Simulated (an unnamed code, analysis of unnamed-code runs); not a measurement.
# Preparing LaNbO4 (C2/c) as a host crystal, part 2 of 3

Aim: the runs on the perfect crystal LaNbO4 (C2/c) that a defect calculation needs first.

unnamed code; plane-wave PAW DFT, LDA; single point of the host's primitive cell on a dense mesh (the session's first sound run).

So far: Starting point; Primitive cell on a dense mesh; Self-consistent run.

### Step 4. Defect free supercell relaxed from its symmetric sites

This cell, the one that will hold the defects, is built from the relaxed host. Its coarser k-points can move the atoms a little, so it is relaxed from the symmetric sites, as the reference for the test of stability.

This step: plane-wave PAW DFT, LDA; relaxation of the defect-free supercell from its symmetric sites (unnamed code).

The input, pristine.symmetric/input.yaml:

```yaml
crystal:
  lattice:
    - [7.157647041, 0.0, 0.0693029407]
    - [0.0, 11.2667531618, 0.0]
    - [-6.5993718676, 0.0, 7.7802318486]
  atoms:
    - { symbol: La, position: [0.0, 0.3685484055, 0.375] }
    - { symbol: La, position: [0.5, 0.8685484055, 0.375] }
    - { symbol: La, position: [0.0, 0.6314515945, 0.125] }
    - { symbol: La, position: [0.5, 0.1314515945, 0.125] }
    - { symbol: Nb, position: [0.0, 0.9018734666, 0.375] }
    - { symbol: Nb, position: [0.5, 0.4018734666, 0.375] }
    - { symbol: Nb, position: [0.0, 0.0981265334, 0.125] }
    - { symbol: Nb, position: [0.5, 0.5981265334, 0.125] }
    - { symbol: O, position: [0.2679890172, 0.4695212756, 0.1509928496] }
    - { symbol: O, position: [0.7679890172, 0.9695212756, 0.1509928496] }
    - { symbol: O, position: [0.2320109828, 0.9695212756, 0.0990071504] }
    - { symbol: O, position: [0.7320109828, 0.4695212756, 0.0990071504] }
    - { symbol: O, position: [0.2320109828, 0.0304787244, 0.3490071505] }
    - { symbol: O, position: [0.7320109828, 0.5304787244, 0.3490071505] }
    - { symbol: O, position: [0.2679890172, 0.5304787244, 0.4009928495] }
    - { symbol: O, position: [0.7679890172, 0.0304787244, 0.4009928495] }
    - { symbol: O, position: [0.3506996332, 0.2944414864, 0.419007079] }
    - { symbol: O, position: [0.8506996332, 0.7944414864, 0.419007079] }
    - { symbol: O, position: [0.1493003668, 0.7944414864, 0.330992921] }
    - { symbol: O, position: [0.6493003668, 0.2944414864, 0.330992921] }
    - { symbol: O, position: [0.1493003668, 0.2055585136, 0.080992921] }
    - { symbol: O, position: [0.6493003668, 0.7055585136, 0.080992921] }
    - { symbol: O, position: [0.3506996332, 0.7055585136, 0.169007079] }
    - { symbol: O, position: [0.8506996332, 0.2055585136, 0.169007079] }
    - { symbol: La, position: [0.0, 0.3685484055, 0.875] }
    - { symbol: La, position: [0.5, 0.8685484055, 0.875] }
    - { symbol: La, position: [0.0, 0.6314515945, 0.625] }
    - { symbol: La, position: [0.5, 0.1314515945, 0.625] }
    - { symbol: Nb, position: [0.0, 0.9018734666, 0.875] }
    - { symbol: Nb, position: [0.5, 0.4018734666, 0.875] }
    - { symbol: Nb, position: [0.0, 0.0981265334, 0.625] }
    - { symbol: Nb, position: [0.5, 0.5981265334, 0.625] }
    - { symbol: O, position: [0.2679890172, 0.4695212756, 0.6509928496] }
    - { symbol: O, position: [0.7679890172, 0.9695212756, 0.6509928496] }
    - { symbol: O, position: [0.2320109828, 0.9695212756, 0.5990071504] }
    - { symbol: O, position: [0.7320109828, 0.4695212756, 0.5990071504] }
    - { symbol: O, position: [0.2320109828, 0.0304787244, 0.8490071505] }
    - { symbol: O, position: [0.7320109828, 0.5304787244, 0.8490071505] }
    - { symbol: O, position: [0.2679890172, 0.5304787244, 0.9009928496] }
    - { symbol: O, position: [0.7679890172, 0.0304787244, 0.9009928496] }
    - { symbol: O, position: [0.3506996332, 0.2944414864, 0.919007079] }
    - { symbol: O, position: [0.8506996332, 0.7944414864, 0.919007079] }
    - { symbol: O, position: [0.1493003668, 0.7944414864, 0.830992921] }
    - { symbol: O, position: [0.6493003668, 0.2944414864, 0.830992921] }
    - { symbol: O, position: [0.1493003668, 0.2055585136, 0.580992921] }
    - { symbol: O, position: [0.6493003668, 0.7055585136, 0.580992921] }
    - { symbol: O, position: [0.3506996332, 0.7055585136, 0.669007079] }
    - { symbol: O, position: [0.8506996332, 0.2055585136, 0.669007079] }
basis:
  ecutwfc: 420
  xc_grid: 2
hamiltonian:
  xc: lda
kpoints:
  mp_grid: { grid: [1, 1, 1] }
scf:
  occupations: { method: fermi_dirac, width: 0.01 }
  max_iter: 80
output:
  forces: true
relax:
  f_tol: 0.01
  max_steps: 60
  escape_saddle: false
checkpoint:
  write: "../pristine.symmetric.run"
  compress: false
  write_wavefunctions: false
  write_every: 100000
```

Run with:

```sh
> dft run input.yaml --threads 4 --pin off --max-ram 7536MiB --backend cpu --events-out ev --progress --plain --runs-dir out
```

Numbers of over 12 decimals in the logs are rounded to 6 here.

What it wrote:

```text
[... repeated set-up lines and file paths are left out, and long positions are rounded to six places ...]
[...]
Crystal: 48 atoms, lattice volume = 632.578 Å³
Basis set: ecut = 420 eV, 12307 PW (Γ), exchange–correlation on 96×160×144 points (8 copies of the dense FFT grid, shifted against one another)
Bands: 240, of which v1, the nominal top of the filled ones, is band 192 counted from 1 (191 counted from 0)
Symmetry: 16 space group operations
[...]
k-points: 1
[...]
SCF iter   1: F=—  HF=-101990.620666 eV  |F-HF|=—  |Δ(HF+E_count)|=         —  Δρ=1.59e-2  dr2=1.40e0  ethr=1.77e-3  ⟨swp⟩=7.0  Hψ=965  notcnv=0  defer=12
[...]
SCF iter   7: F=-101990.284678 eV  HF=-101990.284678 eV  |F-HF|=7.02e-7  |Δ(HF+E_count)|=   7.36e-6  Δρ=1.53e-5  dr2=1.84e-6  ethr=6.51e-10  ⟨swp⟩=4.0  Hψ=924  notcnv=0
SCF 1 converged in 7 iterations: F = -101990.284678 eV  dr2 = 1.84e-6
[...]
relax step   1: F+E_penalty+E_count = -101990.28467828 eV  Δ(F+E_penalty+E_count) = +0.000e0 eV  max|allowed force component| = 2.854e-1 eV/Å  Δτ_max = 0.0000 Å  (7 SCF iters, dr2 threshold 2.50e-6 eV, accepted)
[... the SCF cycles and remarks between the steps are left out from here to the last step ...]
relax step   2: F+E_penalty+E_count = -101990.39468176 eV  Δ(F+E_penalty+E_count) = -1.100e-1 eV  max|allowed force component| = 2.699e-1 eV/Å  Δτ_max = 0.0524 Å  (7 SCF iters, dr2 threshold 5.09e-6 eV, accepted)
relax step   3: F+E_penalty+E_count = -101990.43933602 eV  Δ(F+E_penalty+E_count) = -4.465e-2 eV  max|allowed force component| = 1.096e-1 eV/Å  Δτ_max = 0.0201 Å  (6 SCF iters, dr2 threshold 4.55e-6 eV, accepted)
relax step   4: F+E_penalty+E_count = -101990.44194606 eV  Δ(F+E_penalty+E_count) = -2.610e-3 eV  max|allowed force component| = 4.867e-2 eV/Å  Δτ_max = 0.0029 Å  (5 SCF iters, dr2 threshold 1.98e-6 eV, accepted)
relax step   5: F+E_penalty+E_count = -101990.44367839 eV  Δ(F+E_penalty+E_count) = -1.732e-3 eV  max|allowed force component| = 1.283e-2 eV/Å  Δτ_max = 0.0041 Å  (7 SCF iters, dr2 threshold 3.90e-7 eV, accepted)
relax step   6: F+E_penalty+E_count = -101990.44411888 eV  Δ(F+E_penalty+E_count) = -4.405e-4 eV  max|allowed force component| = 2.916e-2 eV/Å  Δτ_max = 0.0034 Å  (7 SCF iters, accepted)
relax step   7: F+E_penalty+E_count = -101990.44441705 eV  Δ(F+E_penalty+E_count) = -2.982e-4 eV  max|allowed force component| = 1.024e-2 eV/Å  Δτ_max = 0.0020 Å  (6 SCF iters, accepted)
SCF iter   1: F=—  HF=-101990.443345 eV  |F-HF|=—  |Δ(HF+E_count)|=         —  Δρ=4.27e-5  dr2=1.50e-5  ethr=4.05e-8  ⟨swp⟩=2.0  Hψ=436  notcnv=0  defer=42
[...]
SCF iter   4: F=-101990.444438 eV  HF=-101990.444438 eV  |F-HF|=3.94e-8  |Δ(HF+E_count)|=   1.33e-7  Δρ=3.64e-6  dr2=6.94e-8  ethr=2.60e-11  ⟨swp⟩=3.0  Hψ=817  notcnv=0
SCF 8 converged in 4 iterations: F = -101990.444438 eV  dr2 = 6.94e-8
relax step   8: F+E_penalty+E_count = -101990.44443813 eV  Δ(F+E_penalty+E_count) = -2.107e-5 eV  max|allowed force component| = 1.576e-3 eV/Å  Δτ_max = 0.0003 Å  (4 SCF iters, accepted)
SCF converged after 4 iterations
Free energy (F): -101990.444438 eV
[...]
Internal energy: -101990.444438 eV  (E = F + TS)
E sigma→0 (E₀):  -101990.444438 eV
Fermi energy:    11.148486 eV
[...]
--- Forces (eV/Å), atoms counted from 1 ---
  atom   1  La     0.00000000    -0.00014165    -0.00000000
  atom   2  La     0.00000000    -0.00014165    -0.00000000
  atom   3  La    -0.00000000     0.00014165     0.00000000
  atom   4  La     0.00000000     0.00014165     0.00000000
  atom   5  Nb    -0.00000000     0.00021774    -0.00000000
  atom   6  Nb    -0.00000000     0.00021774    -0.00000000
  atom   7  Nb     0.00000000    -0.00021774     0.00000000
  atom   8  Nb     0.00000000    -0.00021774     0.00000000
  atom   9  O      0.00076902    -0.00088160     0.00157563
  atom  10  O      0.00076902    -0.00088160     0.00157563
  atom  11  O     -0.00076902    -0.00088160    -0.00157563
  atom  12  O     -0.00076902    -0.00088160    -0.00157563
  atom  13  O     -0.00076902     0.00088160    -0.00157563
  atom  14  O     -0.00076902     0.00088160    -0.00157563
  atom  15  O      0.00076902     0.00088160     0.00157563
  atom  16  O      0.00076902     0.00088160     0.00157563
  atom  17  O      0.00134490     0.00039033    -0.00062663
  atom  18  O      0.00134490     0.00039033    -0.00062663
  atom  19  O     -0.00134490     0.00039033     0.00062663
  atom  20  O     -0.00134490     0.00039033     0.00062663
  atom  21  O     -0.00134490    -0.00039033     0.00062663
  atom  22  O     -0.00134490    -0.00039033     0.00062663
  atom  23  O      0.00134490    -0.00039033    -0.00062663
  atom  24  O      0.00134490    -0.00039033    -0.00062663
  atom  25  La     0.00000000    -0.00014165    -0.00000000
  atom  26  La     0.00000000    -0.00014165    -0.00000000
  atom  27  La     0.00000000     0.00014165     0.00000000
  atom  28  La     0.00000000     0.00014165    -0.00000000
  atom  29  Nb    -0.00000000     0.00021774    -0.00000000
  atom  30  Nb    -0.00000000     0.00021774    -0.00000000
  atom  31  Nb     0.00000000    -0.00021774     0.00000000
  atom  32  Nb     0.00000000    -0.00021774     0.00000000
  atom  33  O      0.00076902    -0.00088160     0.00157563
  atom  34  O      0.00076902    -0.00088160     0.00157563
  atom  35  O     -0.00076902    -0.00088160    -0.00157563
  atom  36  O     -0.00076902    -0.00088160    -0.00157563
  atom  37  O     -0.00076902     0.00088160    -0.00157563
  atom  38  O     -0.00076902     0.00088160    -0.00157563
  atom  39  O      0.00076902     0.00088160     0.00157563
  atom  40  O      0.00076902     0.00088160     0.00157563
  atom  41  O      0.00134490     0.00039033    -0.00062663
  atom  42  O      0.00134490     0.00039033    -0.00062663
  atom  43  O     -0.00134490     0.00039033     0.00062663
  atom  44  O     -0.00134490     0.00039033     0.00062663
  atom  45  O     -0.00134490    -0.00039033     0.00062663
  atom  46  O     -0.00134490    -0.00039033     0.00062663
  atom  47  O      0.00134490    -0.00039033    -0.00062663
  atom  48  O      0.00134490    -0.00039033    -0.00062663
  max |Σ_I F_I| component: 1.30e-18 eV/Å
--- Relaxed structure (8 steps of the walk, 8 accepted, 0 SCFs on fresh bases) ---
  F+E_penalty+E_count = -101990.44443813 eV   max|allowed force component| = 1.576e-3 eV/Å
  atoms:
    - { symbol: La, position: [-5.551115123125783e-17, 0.370394, 0.375] }
    - { symbol: La, position: [0.5, 0.870394, 0.375000] }
    - { symbol: La, position: [0.0, 0.629606, 0.125] }
    - { symbol: La, position: [0.500000, 0.129606, 0.125] }
    - { symbol: Nb, position: [-5.551115123125783e-17, 0.900781, 0.375] }
    - { symbol: Nb, position: [0.5, 0.400781, 0.375000] }
    - { symbol: Nb, position: [0.0, 0.099219, 0.125] }
    - { symbol: Nb, position: [0.500000, 0.599219, 0.125] }
    - { symbol: O, position: [0.266415, 0.466677, 0.151146] }
    - { symbol: O, position: [0.766415, 0.966677, 0.151146] }
    - { symbol: O, position: [0.233585, 0.966677, 0.098854] }
    - { symbol: O, position: [0.733585, 0.466677, 0.098854] }
    - { symbol: O, position: [0.233585, 0.033323, 0.348854] }
    - { symbol: O, position: [0.733585, 0.533323, 0.348854] }
    - { symbol: O, position: [0.266415, 0.533323, 0.401146] }
    - { symbol: O, position: [0.766415, 0.033323, 0.401146] }
    - { symbol: O, position: [0.357027, 0.294540, 0.424711] }
    - { symbol: O, position: [0.857027, 0.794540, 0.424711] }
    - { symbol: O, position: [0.142973, 0.794540, 0.325289] }
    - { symbol: O, position: [0.642973, 0.294540, 0.325289] }
    - { symbol: O, position: [0.142973, 0.205460, 0.075289] }
    - { symbol: O, position: [0.642973, 0.705460, 0.075289] }
    - { symbol: O, position: [0.357027, 0.705460, 0.174711] }
    - { symbol: O, position: [0.857027, 0.205460, 0.174711] }
    - { symbol: La, position: [1.1102230246251565e-16, 0.370394, 0.875000] }
    - { symbol: La, position: [0.5, 0.870394, 0.875000] }
    - { symbol: La, position: [-1.1102230246251565e-16, 0.629606, 0.625] }
    - { symbol: La, position: [0.500000, 0.129606, 0.625] }
    - { symbol: Nb, position: [1.1102230246251565e-16, 0.900781, 0.875000] }
    - { symbol: Nb, position: [0.5, 0.400781, 0.875000] }
    - { symbol: Nb, position: [-1.1102230246251565e-16, 0.099219, 0.625] }
    - { symbol: Nb, position: [0.500000, 0.599219, 0.625] }
    - { symbol: O, position: [0.266415, 0.466677, 0.651146] }
    - { symbol: O, position: [0.766415, 0.966677, 0.651146] }
    - { symbol: O, position: [0.233585, 0.966677, 0.598854] }
    - { symbol: O, position: [0.733585, 0.466677, 0.598854] }
    - { symbol: O, position: [0.233585, 0.033323, 0.848854] }
    - { symbol: O, position: [0.733585, 0.533323, 0.848854] }
    - { symbol: O, position: [0.266415, 0.533323, 0.901146] }
    - { symbol: O, position: [0.766415, 0.033323, 0.901146] }
    - { symbol: O, position: [0.357027, 0.294540, 0.924711] }
    - { symbol: O, position: [0.857027, 0.794540, 0.924711] }
    - { symbol: O, position: [0.142973, 0.794540, 0.825289] }
    - { symbol: O, position: [0.642973, 0.294540, 0.825289] }
    - { symbol: O, position: [0.142973, 0.205460, 0.575289] }
    - { symbol: O, position: [0.642973, 0.705460, 0.575289] }
    - { symbol: O, position: [0.357027, 0.705460, 0.674711] }
    - { symbol: O, position: [0.857027, 0.205460, 0.674711] }
```

Wall time 7.8 s (4 threads of AMD EPYC 9R45, shared host); peak memory 0.95 GiB; 27 s of CPU time.

Relaxation path:

| step | energy less that of the first step (eV) | largest force component (eV/Å) |
| --- | --- | --- |
| 1 | 0.0000 | 0.2854 |
| 2 | -0.1100 | 0.2699 |
| 3 | -0.1547 | 0.1096 |
| 4 | -0.1573 | 0.0487 |
| 5 | -0.1590 | 0.0128 |
| 6 | -0.1594 | 0.0292 |
| 7 | -0.1597 | 0.0102 |
| 8 | -0.1598 | 0.0016 |

The run keeps the 16 symmetry operations that it works with, so distortions that break them were not tested.

The atoms that moved most (Å):

```csv
atom,dx,dy,dz,length
O20,-0.008,0.001,-0.045,0.045
O19,-0.008,0.001,-0.045,0.045
O21,-0.008,-0.001,-0.045,0.045
O18,0.008,0.001,0.045,0.045
O22,-0.008,-0.001,-0.045,0.045
O47,0.008,-0.001,0.045,0.045
O41,0.008,0.001,0.045,0.045
O42,0.008,0.001,0.045,0.045
```

The relaxation ends 3.3 meV an atom lower, with a largest force component of 0.0016 eV/Å.

(Continued in part 3 of 3.)

[Logs are printed without paths, hosts, clocks, repeated set-up lines and the standing remarks that a program may print on its own settings, such as how far it seeks lower states.]

[Hosts, paths, dates, database ids (printed as entryN), source tags and the programs' standing remarks are cut or masked in the printed files.]

[Runs of the host that timed out are not shown.]

[For some hosts the program warned that the k-mesh of the response run may be too coarse for force constants and the static dielectric constant; such warnings are not always shown.]
